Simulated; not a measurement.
# MgF2 (P4_2/mnm): Cu_Mg, q = +1, part 2 of 3

How does the lattice of MgF2 (P4_2/mnm) respond to Cu_Mg at charge +1, and which states lie at the filling edge? The model is a cell of 72 host atoms with 1 Mg taken out and 1 Cu put in.

Plane-wave PAW DFT, PBEsol; relaxation and single points of a defect supercell at fixed charge in a uniform background.

So far. Step 2 (Relaxation, PBEsol): After 80 cycles the residual stands at 0.90, against 0.37 at cycle 41 and a least value of 0.021. The cap of 80 cycles in the input ended the loop.

### 3. Geometry

Level of this step: plane-wave PAW DFT, PBEsol; relaxation of all atoms of a defect supercell at fixed charge in a uniform background; PAW set soft_1.

Random displacements of about 0.05 Å break the site symmetry at the start, so that the relaxation can reach a distorted minimum if there is one. Forces are taken at one point at (¼, ¼, ¼). The cell holds 1 electron fewer than the neutral one, with a uniform background that keeps it neutral on the whole.

The mend: a small smearing, so that levels that cross can share an electron.

Input file qp1.relax_smeared/input.yaml:

```yaml
crystal:
  lattice:
    - [9.27873723, 0.0, 0.0]
    - [0.0, 9.27873723, 0.0]
    - [0.0, 0.0, 9.19092355]
  atoms:
    - { symbol: Mg, position: [0.25, 0.25, 0.16666667] }
    - { symbol: Mg, position: [0.0, 0.0, 0.0] }
    - { symbol: F, position: [0.34826869, 0.34826869, 0.0] }
    - { symbol: F, position: [0.40173131, 0.09826869, 0.16666667] }
    - { symbol: F, position: [0.15173131, 0.15173131, 0.0] }
    - { symbol: F, position: [0.09826869, 0.40173131, 0.16666667] }
    - { symbol: Mg, position: [0.25, 0.25, 0.5] }
    - { symbol: Mg, position: [0.0, 0.0, 0.33333333] }
    - { symbol: F, position: [0.34826869, 0.34826869, 0.33333333] }
    - { symbol: F, position: [0.40173131, 0.09826869, 0.5] }
    - { symbol: F, position: [0.15173131, 0.15173131, 0.33333333] }
    - { symbol: F, position: [0.09826869, 0.40173131, 0.5] }
    - { symbol: Mg, position: [0.25, 0.25, 0.83333333] }
    - { symbol: Mg, position: [0.0, 0.0, 0.66666667] }
    - { symbol: F, position: [0.34826869, 0.34826869, 0.66666667] }
    - { symbol: F, position: [0.40173131, 0.09826869, 0.83333333] }
    - { symbol: F, position: [0.15173131, 0.15173131, 0.66666667] }
    - { symbol: F, position: [0.09826869, 0.40173131, 0.83333333] }
    - { symbol: Mg, position: [0.25, 0.75, 0.16666667] }
    - { symbol: Mg, position: [0.0, 0.5, 0.0] }
    - { symbol: F, position: [0.34826869, 0.84826869, 0.0] }
    - { symbol: F, position: [0.40173131, 0.59826869, 0.16666667] }
    - { symbol: F, position: [0.15173131, 0.65173131, 0.0] }
    - { symbol: F, position: [0.09826869, 0.90173131, 0.16666667] }
    - { symbol: Mg, position: [0.25, 0.75, 0.5] }
    - { symbol: Mg, position: [0.0, 0.5, 0.33333333] }
    - { symbol: F, position: [0.34826869, 0.84826869, 0.33333333] }
    - { symbol: F, position: [0.40173131, 0.59826869, 0.5] }
    - { symbol: F, position: [0.15173131, 0.65173131, 0.33333333] }
    - { symbol: F, position: [0.09826869, 0.90173131, 0.5] }
    - { symbol: Mg, position: [0.25, 0.75, 0.83333333] }
    - { symbol: Mg, position: [0.0, 0.5, 0.66666667] }
    - { symbol: F, position: [0.34826869, 0.84826869, 0.66666667] }
    - { symbol: F, position: [0.40173131, 0.59826869, 0.83333333] }
    - { symbol: F, position: [0.15173131, 0.65173131, 0.66666667] }
    - { symbol: F, position: [0.09826869, 0.90173131, 0.83333333] }
    - { symbol: Mg, position: [0.75, 0.25, 0.16666667] }
    - { symbol: Mg, position: [0.5, 0.0, 0.0] }
    - { symbol: F, position: [0.84826869, 0.34826869, 0.0] }
    - { symbol: F, position: [0.90173131, 0.09826869, 0.16666667] }
    - { symbol: F, position: [0.65173131, 0.15173131, 0.0] }
    - { symbol: F, position: [0.59826869, 0.40173131, 0.16666667] }
    - { symbol: Mg, position: [0.75, 0.25, 0.5] }
    - { symbol: Mg, position: [0.5, 0.0, 0.33333333] }
    - { symbol: F, position: [0.84826869, 0.34826869, 0.33333333] }
    - { symbol: F, position: [0.90173131, 0.09826869, 0.5] }
    - { symbol: F, position: [0.65173131, 0.15173131, 0.33333333] }
    - { symbol: F, position: [0.59826869, 0.40173131, 0.5] }
    - { symbol: Mg, position: [0.75, 0.25, 0.83333333] }
    - { symbol: Mg, position: [0.5, 0.0, 0.66666667] }
    - { symbol: F, position: [0.84826869, 0.34826869, 0.66666667] }
    - { symbol: F, position: [0.90173131, 0.09826869, 0.83333333] }
    - { symbol: F, position: [0.65173131, 0.15173131, 0.66666667] }
    - { symbol: F, position: [0.59826869, 0.40173131, 0.83333333] }
    - { symbol: Mg, position: [0.75, 0.75, 0.16666667] }
    - { symbol: Mg, position: [0.5, 0.5, 0.0] }
    - { symbol: F, position: [0.84826869, 0.84826869, 0.0] }
    - { symbol: F, position: [0.90173131, 0.59826869, 0.16666667] }
    - { symbol: F, position: [0.65173131, 0.65173131, 0.0] }
    - { symbol: F, position: [0.59826869, 0.90173131, 0.16666667] }
    - { symbol: Mg, position: [0.75, 0.75, 0.5] }
    - { symbol: Mg, position: [0.5, 0.5, 0.33333333] }
    - { symbol: F, position: [0.84826869, 0.84826869, 0.33333333] }
    - { symbol: F, position: [0.90173131, 0.59826869, 0.5] }
    - { symbol: F, position: [0.65173131, 0.65173131, 0.33333333] }
    - { symbol: F, position: [0.59826869, 0.90173131, 0.5] }
    - { symbol: Mg, position: [0.75, 0.75, 0.83333333] }
    - { symbol: Cu, position: [0.5, 0.5, 0.66666667] }
    - { symbol: F, position: [0.84826869, 0.84826869, 0.66666667] }
    - { symbol: F, position: [0.90173131, 0.59826869, 0.83333333] }
    - { symbol: F, position: [0.65173131, 0.65173131, 0.66666667] }
    - { symbol: F, position: [0.59826869, 0.90173131, 0.83333333] }
  host:
    repeats: [2, 2, 3]
    atoms:
      - { symbol: Mg, position: [0.5, 0.5, 0.5] }
      - { symbol: Mg, position: [0.0, 0.0, 0.0] }
      - { symbol: F, position: [0.69653738, 0.69653738, 0.0] }
      - { symbol: F, position: [0.80346262, 0.19653738, 0.5] }
      - { symbol: F, position: [0.30346262, 0.30346262, 0.0] }
      - { symbol: F, position: [0.19653738, 0.80346262, 0.5] }
total_charge: 1
basis:
  ecutwfc: 420
  xc_grid: 2
hamiltonian:
  xc: pbesol
  pseudopotentials: { kind: paw, paw: { folder: soft_1 }, xc_functional: pbe }
kpoints:
  mp_grid: { grid: [1, 1, 1], shift: [0.25, 0.25, 0.25] }
scf:
  occupations: { method: fermi_dirac, width: 0.01 }
  max_iter: 80
output:
  forces: true
  charged_corrections:
    epsilon: [2.03, 2.03, 2.06]
    static_epsilon: [5.73, 5.73, 4.84]
    defect_position: [0.5, 0.5, 0.666667]
relax:
  f_tol: 0.02
  max_steps: 80
  random_displacement: { amplitude: 0.05, seed: 8520 }
checkpoint:
  write: "../qp1.relax_smeared.run"
  compress: false
  write_wavefunctions: true
  write_every: 100000
```

Run with:

```bash
dft run input.yaml --threads 4 --pin off --max-ram 15073MiB --backend cpu --events-out ev --progress --plain --runs-dir out
```

Numbers of over 12 decimals in the logs are rounded to 6 here.

Log:

```text
[...]
Crystal: 72 atoms, lattice volume = 791.292 Å³
Basis set: ecut = 420 eV, 15483 PW (Γ), exchange–correlation on 128×128×128 points (8 copies of the dense FFT grid, shifted against one another)
Bands: 364, of which v1, the nominal top of the filled ones, is band 292 counted from 1 (291 counted from 0)
Symmetry: 1 space group operations
k-points: 1
[...]
SCF iter   1: F=—  HF=-89137.898938 eV  |F-HF|=—  |Δ(HF+E_count)|=         —  Δρ=1.41e-1  dr2=1.15e2  ethr=3.10e-3  ⟨swp⟩=7.0  Hψ=1416  notcnv=0  defer=19
[...]
SCF iter  27: F=-89102.935791 eV  HF=-89102.935795 eV  |F-HF|=4.05e-6  |Δ(HF+E_count)|=   5.50e-7  Δρ=2.49e-5  dr2=3.97e-6  ethr=1.71e-9  ⟨swp⟩=3.0  Hψ=720  notcnv=0
SCF 1 converged in 27 iterations: F = -89102.935791 eV  dr2 = 3.97e-6
[...]
relax step   1: F+E_penalty+E_count = -89102.93579140 eV  Δ(F+E_penalty+E_count) = +0.000e0 eV  max|allowed force component| = 1.055e0 eV/Å  Δτ_max = 0.0000 Å  (27 SCF iters, dr2 threshold 1.00e-5 eV, accepted)
[... the SCF cycles and remarks between the steps are left out from here to the last step ...]
relax step   2: F+E_penalty+E_count = -89103.50429524 eV  Δ(F+E_penalty+E_count) = -5.685e-1 eV  max|allowed force component| = 8.258e-1 eV/Å  Δτ_max = 0.0427 Å  (18 SCF iters, dr2 threshold 6.96e-5 eV, accepted)
relax step   3: F+E_penalty+E_count = -89104.10841815 eV  Δ(F+E_penalty+E_count) = -6.041e-1 eV  max|allowed force component| = 2.028e-1 eV/Å  Δτ_max = 0.1109 Å  (19 SCF iters, dr2 threshold 4.26e-5 eV, accepted)
relax step   4: F+E_penalty+E_count = -89104.13536432 eV  Δ(F+E_penalty+E_count) = -2.695e-2 eV  max|allowed force component| = 8.002e-2 eV/Å  Δτ_max = 0.0270 Å  (14 SCF iters, dr2 threshold 2.57e-6 eV, accepted)
relax step   5: F+E_penalty+E_count = -89104.14021404 eV  Δ(F+E_penalty+E_count) = -4.850e-3 eV  max|allowed force component| = 1.908e-2 eV/Å  Δτ_max = 0.0071 Å  (12 SCF iters, dr2 threshold 4.00e-7 eV, accepted)
iter 1 solved again at ethr=3.01e-11 eV; its pass at ethr=3.10e-3 eV (dr2=1.76e-7 eV) is discarded
[...]
SCF iter   6: F=-89104.140214 eV  HF=-89104.140214 eV  |F-HF|=1.09e-8  |Δ(HF+E_count)|=   1.65e-8  Δρ=1.46e-6  dr2=1.24e-8  ethr=1.71e-11  ⟨swp⟩=2.0  Hψ=917  notcnv=0
SCF 6 converged in 6 iterations: F = -89104.140214 eV  dr2 = 1.24e-8
relax step   6: F+E_penalty+E_count = -89104.14021412 eV  Δ(F+E_penalty+E_count) = -8.695e-8 eV  max|allowed force component| = 1.907e-2 eV/Å  Δτ_max = 0.0000 Å  (6 SCF iters, accepted)
NSCF: frozen V_eff on 1 k-points
the band table was solved once a step of the walk had ended and its energy, with any forces and stress, was formed, with the checks that follow a solve (1387 applications of the Hamiltonian). They found nothing against the state; [...]
SCF converged after 6 iterations
Free energy (F): -89104.140214 eV
[...]
Internal energy: -89104.112626 eV  (E = F + TS)
E sigma→0 (E₀):  -89104.126420 eV
Entropy (-TS):   -0.027588 eV (-0.383 meV/atom)
Fermi energy:    2.753136 eV
[...]
--- Forces (eV/Å), atoms counted from 1 ---
  atom   1  Mg     0.00526283     0.00340356     0.00201392
  atom   2  Mg     0.00065506     0.00078935    -0.00319303
  [... 12 atoms left out ...]
  atom  15  F     -0.00070300    -0.00153759     0.00024832
  [... 12 atoms left out ...]
  atom  28  F     -0.00201246     0.00188484    -0.00217415
  [... 5 atoms left out ...]
  atom  34  F     -0.00191123     0.00201612    -0.00008268
  atom  35  F     -0.00036634    -0.00027939     0.00095290
  [... 12 atoms left out ...]
  atom  48  F      0.00131053    -0.00230609     0.00168888
  [... 5 atoms left out ...]
  atom  54  F      0.00148083    -0.00220128     0.00046949
  [... 1 atom left out ...]
  atom  56  Mg     0.00038888    -0.00132132    -0.01889596
  [... 5 atoms left out ...]
  atom  62  Mg    -0.00066650    -0.00048056     0.01907204
  [... 5 atoms left out ...]
  atom  68  Cu    -0.00070529     0.00098467    -0.00046612
  [... 2 atoms left out ...]
  atom  71  F      0.00162406     0.00063779     0.00060260
  [... 1 atom left out ...]
  max |Σ_I F_I| component: 5.55e-6 eV/Å
--- Charged-cell corrections in eV (Makov–Payne, q = +1.000 e, ε = [5.730, 5.730, 4.840]) ---
  F (periodic)     = -89104.140214  (uncorrected; the corrections below are reported, never added to it)
  E_corr1          = +0.406973  (monopole, q²α_M/2ε̄L, of the cell on which ε is isotropic)
  F Makov-Payne    = -89103.733241  (F + E_corr1; no measured alignment; for a localised charge, not one spread in a band: unchecked)
  no potential alignment in this run, which stands beside a crystal: run the host's input off dft write-host-input, and read the two finished runs by dft place-levels (neither reads a slab, a wire or a sheet, whose cell leaves a vacuum)
--- Band table (eV) ---
[...]
--- Relaxed structure (6 steps of the walk, 6 accepted, 0 SCFs on fresh bases) ---
  F+E_penalty+E_count = -89104.14021412 eV   max|allowed force component| = 1.907e-2 eV/Å
  atoms:
    - { symbol: Mg, position: [0.250491, 0.250331, 0.166742] }
    - { symbol: Mg, position: [0.000348, 0.000149, 0.001309] }
    [... 12 atoms left out ...]
    - { symbol: F, position: [0.355035, 0.354879, 0.666725] }
    [... 12 atoms left out ...]
    - { symbol: F, position: [0.404657, 0.595995, 0.506599] }
    [... 5 atoms left out ...]
    - { symbol: F, position: [0.404422, 0.595895, 0.827059] }
    - { symbol: F, position: [0.152443, 0.651931, 0.666735] }
    [... 12 atoms left out ...]
    - { symbol: F, position: [0.596272, 0.404436, 0.506394] }
    [... 5 atoms left out ...]
    - { symbol: F, position: [0.596044, 0.404329, 0.826919] }
    [... 1 atom left out ...]
    - { symbol: Mg, position: [0.500293, 0.500204, 0.003194] }
    [... 5 atoms left out ...]
    - { symbol: Mg, position: [0.500345, 0.500134, 0.330284] }
    [... 5 atoms left out ...]
    - { symbol: Cu, position: [0.500352, 0.500140, 0.666744] }
    [... 2 atoms left out ...]
    - { symbol: F, position: [0.645606, 0.645470, 0.666758] }
    [... 1 atom left out ...]
```

It took 2.3 min on 4 threads of Arm Neoverse V1, shared host; peak memory 1.9 GiB; 8.8 min of CPU time.

The steps of the relaxation:

```
step  energy less that of the first step (eV)  largest force component (eV/Å)
   1                                   0.0000                          1.0553
   2                                  -0.5685                          0.8258
   3                                  -1.1726                          0.2028
   4                                  -1.1996                          0.0800
   5                                  -1.2044                          0.0191
   6                                  -1.2044                          0.0191
```

The atoms that moved most (Å, from the sites as typed, ahead of the random displacement, the mean shift of all atoms taken out):

```
atom      dx      dy      dz  length
 F71  -0.060  -0.060   0.000   0.085
 F15   0.060   0.060   0.000   0.084
 F28   0.024  -0.023   0.060   0.068
 F54  -0.024   0.023  -0.060   0.068
 F34   0.022  -0.024  -0.058   0.067
 F48  -0.022   0.024   0.058   0.066
Mg49   0.031  -0.031  -0.011   0.046
Mg43   0.032  -0.031   0.010   0.045
```

The largest force component ends at 0.0191 eV/Å, within the tolerance of 0.02 eV/Å. The energy fell by 1.20 eV, counted from the randomly displaced start.

Neighbours of Cu68 at the end:

```
atom  distance (Å)
 F15         1.907
 F71         1.907
 F28         1.935
 F54         1.935
 F48         1.937
 F34         1.937
Mg56         3.092
Mg62         3.092
```

(Continued in part 3 of 3.)

[Logs are printed without paths, hosts, clocks, repeated set-up lines and the standing remarks that a program may print on its own settings, such as how far it seeks lower states.]

[Hosts, paths, dates, database ids (printed as entryN), source tags and the programs' standing remarks are cut or masked in the printed files.]

[A defect's name tells the site on which it was built; relaxed atoms can leave that site.]

[For some hosts the program warned that the k-mesh of the response run may be too coarse for force constants and the static dielectric constant; such warnings are not shown here.]
